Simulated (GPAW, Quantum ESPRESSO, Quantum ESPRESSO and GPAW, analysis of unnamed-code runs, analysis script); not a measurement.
# Do two programs agree on Cd_Al in AlN (P6_3mc)? (Quantum ESPRESSO and GPAW)

Aim: the levels of Cd_Al in AlN (P6_3mc) from two independent programs, on the same model: a cell of 72 host atoms with 1 Al taken out and 1 Cd put in. One script applies the same correction to both.

Calculated with Quantum ESPRESSO and GPAW; two programs on one cell.

### 1. Starting point

The cell holds 72 atoms: 35 Al, 36 N and 1 Cd. Cell: a = 9.345 Å, b = 9.345 Å, c = 9.978 Å, α = 90.0°, β = 90.0°, γ = 120.0°. It derives from AlN (space group P6_3mc). Nearest the centre at fractional (0.444, 0.556, 0.500): Cd34 at 0.00 Å, N11 at 1.89 Å, N43 at 1.89 Å, N35 at 1.89 Å, N40 at 1.90 Å, Al9 at 3.08 Å, Al13 at 3.08 Å, Al41 at 3.08 Å.

Structure file:

```
CELL_PARAMETERS angstrom
9.34497 0.00000 0.00000
-4.67248 8.09298 0.00000
0.00000 0.00000 9.97783
ATOMIC_POSITIONS crystal
Al 0.22222 0.11111 0.24956
Al 0.11111 0.22222 0.49956
N 0.22222 0.11111 0.44044
N 0.11111 0.22222 0.19044
Al 0.22222 0.11111 0.74956
Al 0.11111 0.22222 0.99956
N 0.22222 0.11111 0.94044
N 0.11111 0.22222 0.69044
Al 0.22222 0.44444 0.24956
Al 0.11111 0.55556 0.49956
N 0.22222 0.44444 0.44044
N 0.11111 0.55556 0.19044
Al 0.22222 0.44444 0.74956
Al 0.11111 0.55556 0.99956
N 0.22222 0.44444 0.94044
N 0.11111 0.55556 0.69044
Al 0.22222 0.77778 0.24956
Al 0.11111 0.88889 0.49956
N 0.22222 0.77778 0.44044
N 0.11111 0.88889 0.19044
Al 0.22222 0.77778 0.74956
Al 0.11111 0.88889 0.99956
N 0.22222 0.77778 0.94044
N 0.11111 0.88889 0.69044
Al 0.55556 0.11111 0.24956
Al 0.44444 0.22222 0.49956
N 0.55556 0.11111 0.44044
N 0.44444 0.22222 0.19044
Al 0.55556 0.11111 0.74956
Al 0.44444 0.22222 0.99956
N 0.55556 0.11111 0.94044
N 0.44444 0.22222 0.69044
Al 0.55556 0.44444 0.24956
Cd 0.44444 0.55556 0.49956
N 0.55556 0.44444 0.44044
N 0.44444 0.55556 0.19044
Al 0.55556 0.44444 0.74956
Al 0.44444 0.55556 0.99956
N 0.55556 0.44444 0.94044
N 0.44444 0.55556 0.69044
Al 0.55556 0.77778 0.24956
Al 0.44444 0.88889 0.49956
N 0.55556 0.77778 0.44044
N 0.44444 0.88889 0.19044
Al 0.55556 0.77778 0.74956
Al 0.44444 0.88889 0.99956
N 0.55556 0.77778 0.94044
N 0.44444 0.88889 0.69044
Al 0.88889 0.11111 0.24956
Al 0.77778 0.22222 0.49956
N 0.88889 0.11111 0.44044
N 0.77778 0.22222 0.19044
Al 0.88889 0.11111 0.74956
Al 0.77778 0.22222 0.99956
N 0.88889 0.11111 0.94044
N 0.77778 0.22222 0.69044
Al 0.88889 0.44444 0.24956
Al 0.77778 0.55556 0.49956
N 0.88889 0.44444 0.44044
N 0.77778 0.55556 0.19044
Al 0.88889 0.44444 0.74956
Al 0.77778 0.55556 0.99956
N 0.88889 0.44444 0.94044
N 0.77778 0.55556 0.69044
Al 0.88889 0.77778 0.24956
Al 0.77778 0.88889 0.49956
N 0.88889 0.77778 0.44044
N 0.77778 0.88889 0.19044
Al 0.88889 0.77778 0.74956
Al 0.77778 0.88889 0.99956
N 0.88889 0.77778 0.94044
N 0.77778 0.88889 0.69044
```

Screening for the image-charge correction: ε∞ = (4.51, 4.51, 4.73) along x, y and z, ε0 = (8.19, 8.19, 9.69) along x, y and z, from a response run on this crystal (DFPT, PBEsol, ph.x of Quantum ESPRESSO) at that run's own cell.

The cell's shortest repeat is 9.3 Å.

### 2. Quantum ESPRESSO: the charge states

Each charge needs its own total energy at its own relaxed structure. The first state starts from small random displacements of the atoms near the defect, and the others from the structure of a charge already relaxed. A uniform background keeps charged cells neutral.

Method: Quantum ESPRESSO plane-wave DFT, PBEsol, GBRV 1.5 PBEsol potentials. One state in full; the table below says how the others differ.

The input, pw.in:

```
&CONTROL
  calculation = 'relax'
  prefix = 'pwscf'
  outdir = './tmp'
  pseudo_dir = './pseudo'
  tprnfor = .true.
  disk_io = 'low'
  nstep = 70
  forc_conv_thr = 0.00097
  etot_conv_thr = 0.0001
/
&SYSTEM
  ibrav = 0
  nat = 72
  ntyp = 3
  ecutwfc = 40
  ecutrho = 324
  nbnd = 153
  occupations = 'fixed'
  tot_charge = -1
  nosym = .true.
/
&ELECTRONS
  conv_thr = 7d-08
  electron_maxstep = 100
  mixing_beta = 0.5
/
&IONS
  ion_dynamics = 'bfgs'
/
ATOMIC_SPECIES
Al    26.9815 al_pbesol_v1.uspp.F.UPF
N     14.0070 n_pbesol_v1.2.uspp.F.UPF
Cd   112.4140 cd_pbesol_v1.uspp.F.UPF
CELL_PARAMETERS angstrom
   9.3449669907   -0.0000000009    0.0000000000
  -4.6724836458    8.0929788935    0.0000000000
   0.0000000000    0.0000000000    9.9778323650
ATOMIC_POSITIONS crystal
Al     0.2222222234    0.1111111100    0.2495607639
Al     0.1050041732    0.2198593492    0.4999577210
[... 6 atom lines left out ...]
Al     0.2282482524    0.4465136060    0.2488972215
[... 1 atom line left out ...]
N      0.2256514519    0.4505854307    0.4408735914
[... 21 atom lines left out ...]
Al     0.5526856234    0.4474286649    0.2511614420
Cd     0.4389336656    0.5548674379    0.4983844569
N      0.5585663847    0.4460822926    0.4360652086
N      0.4505633713    0.5578807709    0.1905202725
Al     0.5598390621    0.4427336418    0.7497061006
[... 2 atom lines left out ...]
N      0.4394888144    0.5498924868    0.6906743572
Al     0.5568890596    0.7836686177    0.2495113546
Al     0.4437292802    0.8839699957    0.4970064084
N      0.5511413483    0.7787640816    0.4386097328
[... 22 atom lines left out ...]
Al     0.7785375640    0.8842521615    0.5011905385
[... 5 atom lines left out ...]
N      0.7777777767    0.8888888900    0.6904392361
K_POINTS crystal
1
0.25 0.25 0.25 1.0
```

The input, pp_potential.in:

```
&INPUTPP
  prefix = 'pwscf'
  outdir = './tmp'
  filplot = 'potential.dat'
  plot_num = 11
/
&PLOT
  nfile = 1
  filepp(1) = 'potential.dat'
  iflag = 3
  output_format = 6
  fileout = 'potential.cube'
/
```

The run is started by

```console
$ OMP_NUM_THREADS=1 mpirun -n 4 pw.x -in pw.in > pw.out
$ OMP_NUM_THREADS=1 mpirun -n 4 pp.x -in pp_potential.in > pp_potential.out
```

What it wrote:

```text
[shortened: banners, details of potentials and solvers, and blank lines are left out]
     one sub-group per band group will be used
     scalapack distributed-memory algorithm (size of sub-group:  2*  2 procs)
     bravais-lattice index     =            0
     lattice parameter (alat)  =      17.6594  a.u.
     unit-cell volume          =    5092.3587 (a.u.)^3
     number of atoms/cell      =           72
     number of atomic types    =            3
     number of electrons       =       298.00
     number of Kohn-Sham states=          153
     kinetic-energy cutoff     =      40.0000  Ry
     charge density cutoff     =     324.0000  Ry
     scf convergence threshold =      7.0E-08
     mixing beta               =       0.5000
     number of iterations used =            8  plain     mixing
     energy convergence thresh.=      1.0E-04
     force convergence thresh. =      9.7E-04
     Exchange-correlation= SLA  PW   PSX  PSC
                           (   1   4  10   8   0   0   0)
[...]
total energy              =   -1077.86998230 Ry
     estimated scf accuracy    <          7.9E-10 Ry
     iteration #  7     ecut=    40.00 Ry     beta= 0.50
[...]
k = 0.2500 0.4330 0.2341 ( 21770 PWs)   bands (ev):
    -7.7639  -7.4595  -7.3972  -7.2875  -7.0269  -6.9129  -6.5863  -6.5782
[...]
highest occupied, lowest unoccupied level (ev):     7.5333   12.2361
!    total energy              =   -1077.86998230 Ry
     estimated scf accuracy    <          6.8E-11 Ry
[...]
convergence has been achieved in   7 iterations
     Forces acting on atoms (cartesian axes, Ry/au):
     atom    1 type  1   force =     0.00002272   -0.00019973   -0.00002036
[...]
Total force =     0.002944     Total SCF correction =     0.000026
[...]
bfgs converged in  12 scf cycles and  11 bfgs steps
[...]
End of BFGS Geometry Optimization
     Final energy             =   -1077.8699823013 Ry
[...]
ATOMIC_POSITIONS (crystal)
Al               0.2224626160        0.1114783045        0.2498401216
[...]
JOB DONE.
```

The job ended after 11 min (4 MPI ranks of Arm Neoverse V1, shared host; peak memory 2.1 GiB; 43 min of CPU time).

The runs, on 4 MPI ranks of Arm Neoverse V1, shared host:

```csv
charge,moment held (μB),k-points,occupations,outcome,force calls,largest force component (eV/Å),time
−1,no spin,"one point at (¼, ¼, ¼)",fixed,converged,12,0.019,11 min
0,1,"one point at (¼, ¼, ¼)",fixed,not converged,-,-,14 min
0,1,"one point at (¼, ¼, ¼)",0.01 eV wide,converged,10,0.022,25 min
```

### 3. GPAW: the charge states

Each charge needs its own total energy at its own relaxed structure. GPAW starts from the structures that Quantum ESPRESSO relaxed in the same cell. A uniform background keeps charged cells neutral.

Method: GPAW plane-wave PAW DFT, PBEsol. One state in full; the table below says how the others differ.

The input, run.py:

```python
import numpy as np
from ase.io import read, write
from ase.parallel import parprint, world
from gpaw import GPAW, PW
from gpaw import setup_paths
from ase.optimize import BFGS

setup_paths.insert(0, '.')
atoms = read('POSCAR')
calc = GPAW(mode=PW(550),
            xc='PBEsol',
            kpts=[[0.25, 0.25, 0.25]],
            charge=-1,
            occupations={'name': 'fermi-dirac', 'width': 0.001},
            nbands=157,
            convergence={'density': 1e-05, 'forces': 0.001},
            maxiter=150,
            symmetry='off',
            txt='gpaw.txt')
atoms.calc = calc
opt = BFGS(atoms, trajectory='relax.traj', logfile='-')
done = opt.run(fmax=0.025, steps=80)
parprint('Converged:', done)
energy = atoms.get_potential_energy()
forces = atoms.get_forces()
parprint(f'Energy: {energy:.6f} eV, largest force {np.linalg.norm(forces, axis=1).max():.4f} eV/A')
calc.write('gs.gpw')
write('final.xyz', atoms)
for s in range(calc.get_number_of_spins()):
    parprint('Levels (eV), spin', s, calc.get_eigenvalues(kpt=0, spin=s)[-16:].round(3))
field = calc.get_electrostatic_potential()
if world.rank == 0:
    np.save('potential.npy', field)
field = calc.get_pseudo_density()
if world.rank == 0:
    np.save('density.npy', field)
```

The input, POSCAR:

```
Al N  Al N  Al N  Al N  Al N  Al N  Al N  Al N  Al Cd N  Al N  Al N  Al N  Al N  Al N  Al N  Al N  Al N  Al N 
 1.0000000000000000
     9.3449669903622752   -0.0000000007526565    0.0000000000000000
    -4.6724836453524281    8.0929788937138198    0.0000000000000000
    -0.0000000000000000   -0.0000000000000000    9.9778323648025804
 Al  N   Al  N   Al  N   Al  N   Al  N   Al  N   Al  N   Al  N   Al  Cd  N   Al  N   Al  N   Al  N   Al  N   Al  N   Al  N   Al  N   Al  N   Al  N  
   2   2   2   2   2   2   2   2   2   2   2   2   2   2   2   2   1   1   2   2   2   2   2   2   2   2   2   2   2   2   2   2   2   2   2   2   2
Direct
  0.2224626159612927  0.1114783045400479  0.2498401215760943
  0.1090839494391611  0.2214296440792822  0.4991075562287263
[... 6 atom lines left out ...]
  0.2199466542787844  0.4433544383650294  0.2463683045984267
[... 1 atom line left out ...]
  0.1938146416801308  0.4300000019826568  0.4306321514764261
[... 14 atom lines left out ...]
  0.4457120466004952  0.2221366353895426  0.4989114898035897
[... 6 atom lines left out ...]
  0.5568344277042626  0.4435833397527238  0.2464362537126560
  0.4435451100675562  0.5563734302720612  0.5030156192571712
  0.5685213404560076  0.4315370567386853  0.4307803836325455
  0.4446692274979318  0.5555008224130397  0.1882753202655901
[... 3 atom lines left out ...]
  0.4444124671961785  0.5551831067086663  0.7206150537142001
  0.5568380988759433  0.7801252232483684  0.2463542646563629
[... 1 atom line left out ...]
  0.5698034987296619  0.8060427074973033  0.4306049865586318
[... 1 atom line left out ...]
  0.5562819138528585  0.7793302332678327  0.7544036163336030
[... 12 atom lines left out ...]
  0.7778457818575777  0.5542763707679372  0.4990092094873422
[... 13 atom lines left out ...]
  0.7774299820693564  0.8883915326398174  0.6908169298667810
```

The run is started by

```console
$ gpaw-setup -f PBEsol Al Cd N
$ OMP_NUM_THREADS=1 mpirun -n 4 gpaw python run.py > stdout
```

What it wrote:

```text
[shortened: banners, details of potentials and solvers, and blank lines are left out]
Input parameters:
  mode=PW(ecut=550.0),
  charge=-1,
  convergence={'density': 1e-05, 'forces': 0.001},
  kpts=KPoints(kpts=array([[0.25, 0.25, 0.25]])),
  maxiter=150,
  nbands=157,
  occupations=Occupations(name='fermi-dirac', width=0.001),
  symmetry=Symmetry(point_group=False, time_reversal=False),
  xc=XC(name='PBEsol')
Atoms  # Å, Bohr magnetons
|    | symbol |         x |        y |        z |    initial magnetic moments |
|  0 |     Al |  1.558025 | 0.902192 | 2.492863 | ( 0.0000,  0.0000,  0.0000) |
[...]
Unit cell  # Å
| periodic |         x |         y |        z |  lengths |     angles |
|      yes |  9.344967 | -0.000000 | 0.000000 | 9.344967 |  90.000000 |
|      yes | -4.672484 |  8.092979 | 0.000000 | 9.344967 |  90.000000 |
|      yes | -0.000000 | -0.000000 | 9.977832 | 9.977832 | 120.000001 |
Number of symmetries: 1
[...]
Fermi level: 7.804
[...]
| band index |      eig [eV] | occ [0-2] |
|          0 |        -8.821 |     2.000 |
[...]
Gap: 4.693 eV
[...]
Forces  # eV/Ang
|        x |        y |        z |
|  0.00069 | -0.00550 | -0.00121 |  # Al   0
[...]
SCF iterations
|iter     | |      energy | eigst |  dens |force |
[...]
Converged in 8 steps
[...]
Energy contributions relative to reference atoms: (reference = -435891.704020)
Energy contributions:
  Kinetic:         625.202306
  Coulomb:        -508.830736
  Zero:             -1.830845
  External:          0.000000
  Xc:             -651.066298
  Entropy:          -0.000000
[...]
Free energy:    -536.525574
  Extrapolated:   -536.525574
[...]
Fermi level: 7.804
[...]
| band index |      eig [eV] | occ [0-2] |
|          0 |        -8.822 |     2.000 |
[...]
Gap: 4.687 eV
[...]
Forces  # eV/Ang
|        x |        y |        z |
|  0.00030 | -0.00730 |  0.00245 |  # Al   0
[key lines of the parts left out:]
dipole moment: (-2.745772, -3.838176, 179.580952)  # |e|*Ang
```

The runs, on 4 MPI ranks of Arm Neoverse V1, shared host:

```csv
charge,moment held (μB),k-points,occupations,outcome,force calls,largest force component (eV/Å)
−1,no spin,"one point at (¼, ¼, ¼)",0.001 eV wide,converged,3,0.024
0,1,"one point at (¼, ¼, ¼)",0.01 eV wide,converged,4,0.020
```

### 4. Corrections

A charged cell interacts with its periodic copies and the background. The energy of a point charge, screened by the host's static dielectric constant, removes the leading part. The potential at far atoms (Gaussian weight of 0.7 Å), less the host's and less the model's, gives a shift, which enters times the charge. Each program has its own host run, band edges and elemental references.

Quantum ESPRESSO, by state, in eV:

```csv
charge,moment (μB),"energy over the host, electrons at the valence top",point-charge term,shift at far sites,its spread,correction
−1,0,-1460.31,0.261,0.168,0.037,0.093
0,1,-1460.76,0.000,0.122,0.039,0.000
```

GPAW, by state, in eV:

```csv
charge,moment (μB),"energy over the host, electrons at the valence top",point-charge term,shift at far sites,its spread,correction
−1,0,9.150,0.261,0.069,0.038,0.192
0,1,8.796,0.000,0.025,0.039,0.000
```

### 5. Side by side

Gap and levels in eV, each from its own valence top; in brackets without the correction:

```csv
program,gap,(0/−1)
Quantum ESPRESSO,4.075,0.543 (0.450)
GPAW,4.046,0.547 (0.355)
```

Formation energies in eV, Fermi level at the valence top, the exchanged atoms taken from or given to their elements:

```csv
charge,Quantum ESPRESSO,GPAW,difference
0,6.217,6.109,-0.108
−1,6.761,6.656,-0.105
```

### 6. What came out

| Quantity | Value |
| --- | --- |
| difference in the gap | 0.029 eV |
| largest difference in a level | 0.004 eV |
| largest difference in a formation energy | 0.108 eV |

What this shows: The corrected levels differ by at most 0.004 eV, the gaps by 0.029 eV and the formation energies by 0.108 eV. Quantum ESPRESSO gives (0/−1) at 0.54 eV above the valence top, in a gap of 4.08 eV (charges −1 to 0 were run). GPAW gives (0/−1) at 0.55 eV above the valence top, in a gap of 4.05 eV (charges −1 to 0 were run). From the first structures the second relaxations gained at most 0.003 eV. Uncorrected, the levels differ by up to 0.10 eV, since the programs set the zero of the potential differently; the shift at far sites takes that out. The remarks that follow take the numbers of Quantum ESPRESSO. At this k-point the host supercell misses the unit cell's energy on a dense mesh by 0.016 eV an atom, so the levels may move on a mesh. Under N-rich conditions the lowest formation energy of the charges run is negative for Fermi levels from 3.78 to 4.08 eV. The foreign element is taken from its own standard phase; compounds that it forms with the host's elements would lower its chemical potential, for oxides and fluorides by several eV, and raise these energies as much. Where the chemical potentials rest on the N2 molecule, as in the limit rich in that element, it is taken at 0 K, with no correction of the binding and no zero-point energy. Core time for the states listed: 3.4 h with Quantum ESPRESSO, the first from displaced ideal sites and the others chained to it, on shared hosts. Agreement tests the programs, not the model: both share the functional, the cell, the sampling and the correction. Keep in mind: one k-point off the zone centre stands for the whole zone; PBEsol makes the gap too small and tends to spread out bound carriers; spin–orbit coupling, which can matter with heavy atoms, is left out.

[Logs are printed without paths, hosts, clocks, repeated set-up lines and the standing remarks that a program may print on its own settings, such as how far it seeks lower states.]

[Hosts, paths, dates, database ids (printed as entryN), source tags and the programs' standing remarks are cut or masked in the printed files.]

[Where a table of states has a column of steps, it counts the stored structures, which are thinned; the runs took as many ionic steps or more.]

[For some hosts the program warned that the k-mesh of the response run may be too coarse for force constants and the static dielectric constant; such warnings are not shown here.]

[This study's Quantum ESPRESSO runs used version 7.5.]
